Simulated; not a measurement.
# The hydrogen on a lattice site H_O in GaBO3 (R-3c) at charge 0, part 2 of 2

Aim: the structure, spin and electronic states of H_O in GaBO3 (R-3c) with charge 0. The model is a cell of 80 host atoms with 1 O taken out and 1 H put in.

Plane-wave PAW DFT, PBEsol; relaxation and single points of a defect supercell.

So far: Set-up; Relaxation, PBEsol.

### 3. Single point on the relaxed structure

Level of this step: plane-wave PAW DFT, PBEsol; single point of a neutral defect supercell on the structure relaxed with PBEsol.

The relaxed structure is kept and the sampling changed to a 2×2×2 shifted mesh. This run also reports how far each state near the gap is spread, and the spin density at the nuclei.

The sampling is now a 2×2×2 shifted mesh.

q0_M1.point/input.yaml reads:

```yaml
crystal:
  checkpoint: "../q0_M1.relax.run"
  host: checkpoint
basis:
  ecutwfc: 420
  xc_grid: 2
hamiltonian:
  xc: pbesol
kpoints:
  mp_grid: { grid: [2, 2, 2], shift: [0.5, 0.5, 0.5] }
magnetization:
  spin_polarized: true
  initial_magnetization: 1
  spin_locking: { lock_magnetization: hard }
scf:
  occupations: { method: fermi_dirac, width: 0.01 }
  max_iter: 80
output:
  forces: true
  eigenvalues: true
  charged_corrections:
    epsilon: [3.9, 3.9, 3.48]
    static_epsilon: [10.39, 10.39, 11.08]
    defect_position: [0.625, 0.474462, 0.275538]
  eigenstates: { localisation: true }
  populations: true
  efg: {}
  band_densities: [{ bands: [v1, v1] }, { bands: [c1, c1] }]
  write_density: true
  write_potential: true
  volumetric_format: npy
checkpoint:
  read: "../q0_M1.relax.run"
  write: "../q0_M1.point.run"
  compress: false
  write_wavefunctions: false
  write_every: 100000
```

Launch:

```
$ dft run input.yaml --threads 4 --pin off --max-ram 7536MiB --backend cpu --events-out ev --progress --plain --runs-dir out
```

Numbers of over 12 decimals in the logs are rounded to 6 here.

Log:

```text
[...]
crystal.checkpoint: the structure is that of <dir>, a `relax` run, at its step 7: its result, under pbesol at a charge of 0 e; 80 atoms read, 0 with a starting moment; crystal.structure_sha256 for this input is
[...]
Crystal: 80 atoms, lattice volume = 688.139 Å³
Basis set: ecut = 420 eV, 13447 PW (Γ), exchange–correlation on 150×150×150 points (8 copies of the dense FFT grid, shifted against one another)
Bands: 350, of which v1, the nominal top of the filled ones, is band 270 counted from 1 (269 counted from 0)
Symmetry: 1 space group operations
[...]
k-points: 4 of 8 (time reversal used)
[...]
Stability of the state it starts from, as read at its close in the collinear treatment: not read negative (Ritz values of 1 − χ₀K, real part plus size of imaginary part, from 1.1 to 1.4, by its mixing steps under no symmetry); [...]
Starting moments: Σ|m| = 1 μB on 80 of 80 sites; this step starts from the density that it was given
[...]
iter 1 solved again at ethr=2.75e-5 eV; its pass at ethr=3.10e-3 eV (dr2=1.48e-1 eV) is discarded
SCF iter   1: F=—  HF=-88758.373598 eV  |F-HF|=—  |Δ(HF+E_count)|=         —  Δρ=2.50e-3 (↑2.50e-3 ↓6.60e-4)  dr2=1.51e-1  dr2_m=9.61e-3  M=1.000 μB ∫|m|=1.103 μB  β_m=0.30  ethr=2.75e-5  ⟨swp⟩=4.8  Hψ=16447  notcnv=0
[...]
spin=Collinear: Kerker preconditioning applied to the charge; magnetization (m = ρ↑ − ρ↓) channel mixes plain (no charge-response kernel on spin).
SCF iter   2: F=—  HF=-88758.370034 eV  |F-HF|=—  |Δ(HF+E_count)|=   3.56e-3  Δρ=1.85e-3 (↑1.85e-3 ↓4.36e-4)  dr2=1.12e-1  dr2_m=4.99e-3  M=1.000 μB ∫|m|=1.102 μB  β_m=0.65  ethr=2.75e-5  ⟨swp⟩=2.0  Hψ=3157  notcnv=0
[...]
SCF iter  10: F=-88758.351516 eV  HF=-88758.351516 eV  |F-HF|=1.80e-8  |Δ(HF+E_count)|=   3.17e-8  Δρ=8.84e-7 (↑8.84e-7 ↓8.54e-7)  dr2=1.59e-8  dr2_m=2.86e-10  M=1.000 μB ∫|m|=1.103 μB  ethr=8.83e-12  ⟨swp⟩=7.5  Hψ=13742  notcnv=0
SCF 1 converged in 10 iterations: F = -88758.351516 eV  dr2 = 1.59e-8
[...]
SCF converged after 10 iterations
[...]
Magnetization: 1.0000 μB (270.0000 up, 269.0000 down)
Absolute magnetization: 1.0274 μB (∫|ρ↑−ρ↓|, with the PAW one-centre terms)
[...]
Per-site moments (μB) at R_I (Å): [(0.00508827, 0.815237), (0.00619018, 0.809000), (0.00271356, 0.569114), [... 77 left out ...]
Free energy (F): -88758.351516 eV
[...]
Internal energy: -88758.349340 eV  (E = F + TS)
E sigma→0 (E₀):  -88758.350428 eV
Entropy (-TS):   -0.002176 eV (-0.027 meV/atom)
Fermi energy:    11.971425 (↑ 12.183547, ↓ 9.612810) eV
[...]
--- Forces (eV/Å), atoms counted from 1 ---
  atom   1  Ga     0.02743211    -0.02712434    -0.05656323
  atom   2  Ga    -0.04279821    -0.00400502     0.06877500
  [... 12 atoms left out ...]
  atom  15  O      0.07351524    -0.20757609    -0.15783648
  [... 9 atoms left out ...]
  atom  25  O     -0.16742461     0.01257381    -0.03304309
  [... 2 atoms left out ...]
  atom  28  O     -0.04347397    -0.04464426    -0.08874795
  [... 12 atoms left out ...]
  atom  41  Ga    -0.30666503     0.02741783     0.20301397
  [... 4 atoms left out ...]
  atom  46  H      0.07212639    -0.11858995     0.01108564
  atom  47  O      0.14035297    -0.16575709     0.16116807
  [... 15 atoms left out ...]
  atom  63  B      0.15209168    -0.25373697    -0.01776584
  [... 4 atoms left out ...]
  atom  68  O      0.05863289     0.01393767     0.09729536
  [... 3 atoms left out ...]
  atom  72  Ga     0.12934022     0.29039194    -0.21243607
  [... 4 atoms left out ...]
  atom  77  O      0.07652593     0.15154001     0.02102833
  [... 3 atoms left out ...]
  max |Σ_I F_I| component: 1.33e-5 eV/Å
--- PAW observables at the nuclei: V_zz in 10²¹ V/m², potentials from the cell's mean, atoms counted from 1 ---
  [... 28 lines on atoms farther from the defect left out ...]
  atom  15  O  V_zz =    -8.812578   η = 0.1414   by run symmetry: allowed
            electrostatic potential = -623.756601 V   contact ρ = 2142.213829 e/Å³   contact ρ_s (e/Å³): all electrons +0.732115, valence +0.729380
  [... 18 lines on atoms farther from the defect left out ...]
  atom  25  O  V_zz =    -8.410774   η = 0.0551   by run symmetry: allowed
[...]
atom  28  O  V_zz =    -8.472143   η = 0.1319   by run symmetry: allowed
[...]
atom  41  Ga V_zz =    +3.813106   η = 0.4486   by run symmetry: allowed
[...]
atom  46  H  V_zz =    +1.604012   η = 0.1077   by run symmetry: allowed
[...]
atom  47  O  V_zz =    -8.814041   η = 0.1509   by run symmetry: allowed
[...]
atom  63  B  V_zz =    +3.073663   η = 0.0215   by run symmetry: allowed
[...]
atom  68  O  V_zz =    -8.444319   η = 0.1342   by run symmetry: allowed
[...]
atom  72  Ga V_zz =    +3.680714   η = 0.4732   by run symmetry: allowed
[...]
atom  77  O  V_zz =    -8.466864   η = 0.0547   by run symmetry: allowed
[...]
--- Band table (eV; the first three rows and the last of 8) ---
[...]
[... further k-points left out ...]
--- Löwdin populations: 80 sites ---
  site symbol       q [e]    m [muB]
     0     Ga     11.9791     0.0146
     1     Ga     11.9811     0.0183
  [... 12 atoms left out ...]
    14      O      6.4836     0.0145
  [... 9 atoms left out ...]
    24      O      6.4644     0.0051
  [... 2 atoms left out ...]
    27      O      6.4879     0.0038
  [... 12 atoms left out ...]
    40     Ga     12.0460     0.1256
  [... 4 atoms left out ...]
    45      H      1.0148    -0.0026
    46      O      6.4838     0.0135
  [... 15 atoms left out ...]
    62      B      2.6032     0.0484
  [... 4 atoms left out ...]
    67      O      6.4879     0.0037
  [... 3 atoms left out ...]
    71     Ga     12.0515     0.1350
  [... 4 atoms left out ...]
    76      O      6.4650     0.0053
  [... 3 atoms left out ...]
  spilling = 0.004471 (of n_electrons = 539.000000)
--- Band densities, each state counted as filled ---
  window                                       electrons  max residual (eV)  cut levels
  bands: [v1, v1]                    1.000000 + 1.000000             4.2e-4           0
  bands: [c1, c1]                    1.000000 + 1.000000             4.9e-4           0
```

It took 3 min on 4 threads of Arm Neoverse V2, shared host; peak memory 4.9 GiB.

Reading the cycles: dr2 is the Hartree energy of the density residual (eV), the measure of convergence; HF is the Harris–Foulkes estimate of the energy, which meets the free energy F at convergence.

Under PBEsol at a 2×2×2 shifted mesh the largest force component on this structure is 0.31 eV/Å, so it isn't at rest in these settings.

From eigenstates.tsv, first k-point; energies on the run's zero. The participation number counts the atoms that a state is spread over, of 80; bands count from 0.

```csv
spin,band,energy (eV),occupation,participation,largest share on,share
down,263,7.358,1.00,32.4,O57,0.06
down,264,7.377,1.00,34.4,O78,0.05
down,265,7.415,1.00,31.7,O17,0.07
down,266,7.426,1.00,29.6,O15,0.07
down,267,7.443,1.00,18.9,O76,0.16
down,268,7.460,1.00,35.2,O27,0.06
down,269,11.759,0.00,64.5,Ga72,0.03
down,270,12.230,0.00,58.5,Ga72,0.05
down,271,12.604,0.00,19.2,Ga41,0.11
down,272,13.001,0.00,30.4,H46,0.08
down,273,13.277,0.00,45.8,Ga61,0.06
up,265,7.404,1.00,32.5,O17,0.07
up,266,7.414,1.00,31.1,O15,0.07
up,267,7.433,1.00,21.2,O76,0.14
up,268,7.449,1.00,34.8,O27,0.06
up,269,11.702,1.00,62.5,Ga72,0.04
up,270,12.145,0.98,45.2,Ga72,0.07
up,271,12.437,0.00,22.5,Ga72,0.10
up,272,12.859,0.00,29.7,H46,0.09
up,273,13.236,0.00,46.2,Ga12,0.05
up,274,13.315,0.00,39.8,Ga51,0.07
up,275,13.404,0.00,44.3,B63,0.06
```

Löwdin populations of the atoms near the centre, and their excess over far atoms of the same element, which can also hold differences between inequivalent host sites (the log counts sites from 0):

```csv
atom,distance from the centre (Å),electrons,excess
H46,0.24,1.015,-
B63,1.48,2.603,0.184
Ga41,2.18,12.046,0.063
Ga72,2.18,12.051,0.069
O25,2.43,6.464,-0.022
O77,2.43,6.465,-0.021
O68,2.66,6.488,0.002
O28,2.66,6.488,0.002
```

The atoms' spheres hold 0.42 of the 1 μB, none over 0.04 μB.

Contact couplings A = (2/3) μ0 ge μB gN μN ρs / (2S h), for each element's most abundant magnetic isotope:

```csv
atom,isotope,distance from the centre (Å),contact spin density (e/Å³),A (MHz)
Ga72,69Ga,2.18,11.1,1774.9
Ga41,69Ga,2.18,10.4,1654.7
Ga51,69Ga,4.79,3.13,498.2
Ga52,69Ga,4.79,3.06,488.2
Ga12,69Ga,4.32,2.75,438.9
Ga11,69Ga,4.32,2.75,438.5
Ga21,69Ga,3.22,2.24,356.6
Ga22,69Ga,3.22,2.14,341.7
Ga62,69Ga,3.80,1.89,301.0
Ga61,69Ga,3.80,1.88,299.4
```

Spin density in the ac plane at fractional y = 0.474, through the centre, with atoms of O and Ga and H within 0.45 Å of it.

Values in units of 1e-2 e/Å³, 13 rows by 16 columns, each cell a mean:
```
 0.2  0.4  0.1  0.0  0.0  0.1  0.0  0.1  0.2  0.4  0.2  0.0  0.0  0.0  0.0  0.2
 0.0  0.1  0.1  0.0  0.0  0.1  0.1  0.0  0.0  0.1  0.1  0.2  0.1  0.1  0.1  0.0
 0.0  0.4  0.3  0.0  0.0  0.0  0.0  0.0  0.0  0.4  0.4  0.0  0.0  0.0  0.1  0.0
 0.0  0.0  0.1  0.0  0.0  0.0  0.2  0.0  0.0  0.0  0.2  0.0  0.0  0.0  0.2  0.0
 0.0  0.0  0.1  0.0  0.0  0.2  0.4  0.2  0.1  0.0  0.1  0.0  0.0  0.0  0.1  0.0
 0.1  0.1  0.0  0.0  0.0  0.1  0.9  0.7  0.2  0.2  0.0  0.0  0.0  0.0  0.2  0.2
-0.2  0.2  0.0  0.0  0.0  0.0  0.3  2.0  1.1  2.0  0.2  0.0  0.0  0.0  0.1  0.1
 0.1  0.2  0.1  0.0  0.0  0.1  0.1  0.7  3.0  3.8  1.4  0.1  0.0  0.1  0.1  0.0
 0.0  0.2  0.1  0.0  0.0  0.0  0.1  0.1  0.3  0.9  1.0  0.4  0.0  0.1  0.1  0.0
 0.0  0.2  0.3  0.0  0.0  0.0  0.2  0.0  0.1  0.0 -0.1  0.0  0.0  0.0  0.1  0.0
 0.0  0.0  0.0  0.0  0.0  0.0  0.1  0.1  0.0  0.3  0.6  0.3  0.0  0.0  0.1  0.1
 0.1  0.0  0.0  0.0  0.0  0.0  0.2  0.2  0.1  0.1  0.2  0.3  0.1  0.0  0.2  0.2
-0.2  0.2  0.0  0.0  0.0  0.0  0.1  0.2 -0.2  0.2  0.0  0.0  0.0  0.0  0.2  0.2
```
Columns run along a (10.8 Å), rows up along c (10.8 Å). Atoms in or near the plane, at fractional coordinates: O at (0.12, 0.28), O at (0.13, 0.77), Ga at (0.00, 0.00), O at (0.38, 0.22), Ga at (0.00, 0.50), O at (0.37, 0.73), H at (0.62, 0.25), O at (0.63, 0.78), Ga at (0.50, 0.00), O at (0.87, 0.22), Ga at (0.49, 0.52), O at (0.88, 0.72).

Valence density in the ac plane at fractional y = 0.474, through the centre, with atoms of O and Ga and H within 0.45 Å of it. It is the smooth field of the valence electrons, not physical close to the nuclei.

Values in e/Å³, 13 rows by 16 columns, each cell a mean:
```
 5  2  0  1  0  0  0  0  5  1  0  1  0  0  0  0
 0  1  0  0  0  0  0  0  0  1  0  0  0  0  0  0
 0  4  4  0  0  2  2  0  0  4  4  0  0  2  2  0
 0  1  3  1  0  1  2  1  0  1  3  1  0  1  3  1
 0  0  0  0  0  0  0  1  0  0  0  0  0  0  0  1
 3  0  0  0  0  0  0  6  5  0  0  0  0  0  0  4
15  2  1  1  0  0  0  2  8  1  1  1  0  0  0  3
 1  1  0  0  0  0  0  0  0  0  0  0  0  0  0  0
 1  3  1  0  0  1  1  0  0  0  0  0  0  1  0  0
 0  3  5  1  0  1  3  1  0  0  1  0  0  2  3  1
 0  0  1  1  0  0  1  1  0  0  0  0  0  0  1  1
 0  0  0  0  0  0  0  1  0  0  0  0  0  0  0  1
12  1  1  0  0  0  0  5 12  1  1  0  0  0  0  5
```
Columns run along a (10.8 Å), rows up along c (10.8 Å). Atoms in or near the plane, at fractional coordinates: O at (0.12, 0.28), O at (0.13, 0.77), Ga at (0.00, 0.00), O at (0.38, 0.22), Ga at (0.00, 0.50), O at (0.37, 0.73), H at (0.62, 0.25), O at (0.63, 0.78), Ga at (0.50, 0.00), O at (0.87, 0.22), Ga at (0.49, 0.52), O at (0.88, 0.72).

Electrostatic potential energy in the ac plane at fractional y = 0.474, through the centre, with atoms of O and Ga and H within 0.45 Å of it. With pseudopotentials it is smooth inside the atoms' cores, unlike the true potential.

Ten even steps from '_' (-28 eV) to '@' (14 eV), each cell a mean:
```
------++%%%%%%@@@@@@@@@@@@##==------++%%%%%%@@@@@@@@@@@@##==
**====++##@@@@%%%%@@@@@@@@@@%%**====++%%@@@@@@@@@@@@@@@@@@%%
@@%%####%%@@@@@@%%##%%@@@@@@@@@@%%####%%@@@@@@%%%%%%@@@@@@@@
@@##--==##@@@@@@%%##**##@@@@@@@@##--==##@@@@@@%%##**##@@@@@@
@@##..__..**@@@@@@##--::**@@@@@@##..__..**@@@@@@%%==--##@@@@
@@@@++____..%%@@@@@@==__..**@@@@@@++____..##@@@@@@==__..**@@
@@@@@@**::__**@@@@@@%%==..--%%@@@@@@**::..**@@@@@@%%--__::%%
@@@@@@@@%%##%%@@@@@@@@%%####%%@@@@@@@@%%%%%%@@@@@@@@%%**++%%
@@@@@@@@@@@@@@@@@@@@@@%%******%%@@@@@@@@@@@@@@@@@@@@%%####%%
**%%@@@@@@@@@@@@@@@@@@%%==----==##@@@@@@@@@@@@@@@@@@%%++====
--==##@@@@@@@@@@@@@@@@%%**------==**@@@@@@@@@@@@@@@@%%**----
==--==##@@@@@@@@@@@@@@@@%%++------==##%%%%@@@@@@@@@@@@##==--
------++%%%%%%@@@@@@@@@@@@%%**==----**%%%%%%@@@@@@@@@@@@##==
**====++##@@@@@@@@@@@@@@@@@@@@##**++##%%@@@@@@@@@@@@@@@@@@%%
@@%%####%%@@@@@@%%%%%%@@@@@@@@@@%%%%%%@@@@@@@@%%%%%%@@@@@@@@
@@##--==##@@@@@@%%##**##@@@@@@@@@@@@@@@@@@@@@@%%####%%@@@@@@
@@##..__..##@@@@@@%%++--**@@@@@@@@%%**%%@@@@@@@@##--==%%@@@@
@@@@++____..%%@@@@@@**____++@@@@@@@@==..##@@@@@@%%::__::##@@
@@@@@@**::..**@@@@@@@@++__..##@@@@@@%%**##@@@@@@@@##::__==@@
@@@@@@@@%%##%%@@@@@@@@@@##++##@@@@@@@@@@@@@@@@@@@@@@%%****%%
@@@@@@@@@@@@@@@@@@@@@@%%####%%@@@@@@@@@@@@@@@@@@@@@@%%%%##%%
**%%@@@@@@@@@@@@@@@@@@%%++====**%%@@@@@@@@@@@@@@@@@@%%**====
--==##@@@@@@@@@@@@@@@@%%**------==##@@@@@@@@@@@@@@@@%%**----
==--==##%%%%@@@@@@@@@@@@##==--==--==##@@%%@@@@@@@@@@@@##==--
```
Columns run along a (10.8 Å; values clipped at the 3rd and 97th percentile), rows up along c (10.8 Å). Atoms in or near the plane, at fractional coordinates: O at (0.12, 0.28), O at (0.13, 0.77), Ga at (0.00, 0.00), O at (0.38, 0.22), Ga at (0.00, 0.50), O at (0.37, 0.73), H at (0.62, 0.25), O at (0.63, 0.78), Ga at (0.50, 0.00), O at (0.87, 0.22), Ga at (0.49, 0.52), O at (0.88, 0.72).

From the caveats of place-levels on the PBEsol run of this state at a 2×2×2 shifted mesh, each cut to its opening words:

- charge 0 (1 μB): a band-filling correction moves a carrier to the host's band edge, which changes its energy by -0.180 eV
- charge 0 (1 μB): its displacements don't fall off away from the defect: farther atoms stand 0.029 Å off the host's places
- charge 0 (1 μB): its moments are held at its close (magnetization.spin_locking), by a field of 0.212 eV a Bohr magneton, and its energy and levels are of the state that this [...]

### 4. Results

```yaml
charge: 0
total_moment: 1.00 μB, locked in the input
energy_gained_in_the_first_finished_relaxation_of_this_state_as_set_up: 2.76 eV, from the randomly displaced start
largest_displacement_from_the_ideal_sites: 0.23 Å
neighbours_of_h46: B 1.25, O 2.23, O 2.23, Ga 2.29, Ga 2.30, O 2.62, O 2.63 Å
move_of_h46_off_its_site: 0.23 Å
states_at_the_filling_edge: filled in part
```

At charge 0 the cell relaxes by 2.76 eV from its start (a figure that depends in part on that start) in its first finished relaxation; after the last one (PBEsol) atoms stand up to 0.23 Å from the ideal sites. place-levels (PBEsol) holds charge 0 at 1 μB, and puts (+1/0) at 4.17 eV (with band filling) (no change of the lowest state) and (0/−1) at 3.93 eV (with band filling) (no change of the lowest state) above the valence top, with a gap of 4.17 eV. The energy fell by 2.764 eV from the randomly displaced start; against the sites as typed, H46 ends farthest off, by 0.23 Å, once the mean shift is taken out. Under PBEsol at a 2×2×2 shifted mesh, some levels at the filling edge are filled in part, under a smearing of 0.01 eV. Under PBEsol at a 2×2×2 shifted mesh, the place-levels run that reads this state adds a band-filling term of -0.18 eV, which it does where it finds carriers beyond a band edge of the host. Under PBEsol the spin or a carrier reads as spread out; as far as it is, those hyperfine couplings shrink as the cell grows and aren't those of a centre alone. Limits: PBEsol makes the gap too small and tends to spread out bound carriers; force components of up to 0.31 eV/Å remain in a run at the final settings.

[Logs are printed without paths, hosts, clocks, repeated set-up lines and the standing remarks that a program may print on its own settings, such as how far it seeks lower states.]

[Hosts, paths, dates, database ids (printed as entryN), source tags and the programs' standing remarks are cut or masked in the printed files.]

[A defect's name tells the site on which it was built; relaxed atoms can leave that site.]

[For some hosts the program warned that the k-mesh of the response run may be too coarse for force constants and the static dielectric constant; such warnings are not shown here.]
